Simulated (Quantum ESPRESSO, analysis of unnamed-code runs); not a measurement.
Records of electronic-structure calculations.

## BaMgF4 (Cmcm):H_F (0), modes by finite differences (Quantum ESPRESSO)

The cell holds 48 atoms: 8 Ba, 8 Mg, 31 F and 1 H. Its edges and angles: a = 8.305 Å, b = 11.475 Å, c = 7.466 Å, α = 90.0°, β = 106.1°, γ = 90.0°. It derives from BaMgF4. Nearest the centre at fractional (0.543, 0.375, 0.172): H36 at 0.12 Å, Mg28 at 2.10 Å, Mg4 at 2.10 Å, F32 at 2.83 Å, F8 at 2.83 Å, F46 at 2.84 Å, Ba26 at 2.84 Å, F22 at 2.84 Å.

- method: Quantum ESPRESSO plane-wave DFT, PBEsol, GBRV 1.5 PBEsol potentials; relaxation of all atoms of a defect supercell at fixed charge in a uniform background (and 2 further levels or steps)
- program: Quantum ESPRESSO 7.5 and analysis of the unnamed code runs 0.2.0
- settings of one run: cutoff 612.256 eV, 197 bands, valence H: 1.0, F: 7.0, Ba: 10.0, Mg: 10.0 e, potential kinds H: us, F: us, Ba: us, Mg: us
- cost: 19 runs, 46 min in all on 4 MPI ranks of Intel Xeon Platinum 8375C at 2.90GHz (Ice Lake), shared host (the runs of this entry)
- notes: The program’s warnings: negative rho. Limits: harmonic modes at zero temperature, one cell at the zone centre, and PBEsol’s own bond lengths, which move frequencies by a few per cent; hydrogen in a bridge or a short hydrogen bond is strongly anharmonic, and modes on the outer displaced atoms depend on the cut.
- atoms displaced: 3
- highest modes: 1024, 739, 644, 410 cm⁻¹
- highest mode lies on: H36, share 1.00

The highest mode lies at 1024 cm⁻¹, with a share of 1.00 on H36. In the relaxed cell the nearest neighbours of H36 are Mg4 at 2.10 Å, Mg28 at 2.11 Å and F22 at 2.79 Å.

[Hosts, paths, dates, database ids (printed as entryN), source tags and the programs' standing remarks are cut or masked in the printed files.]
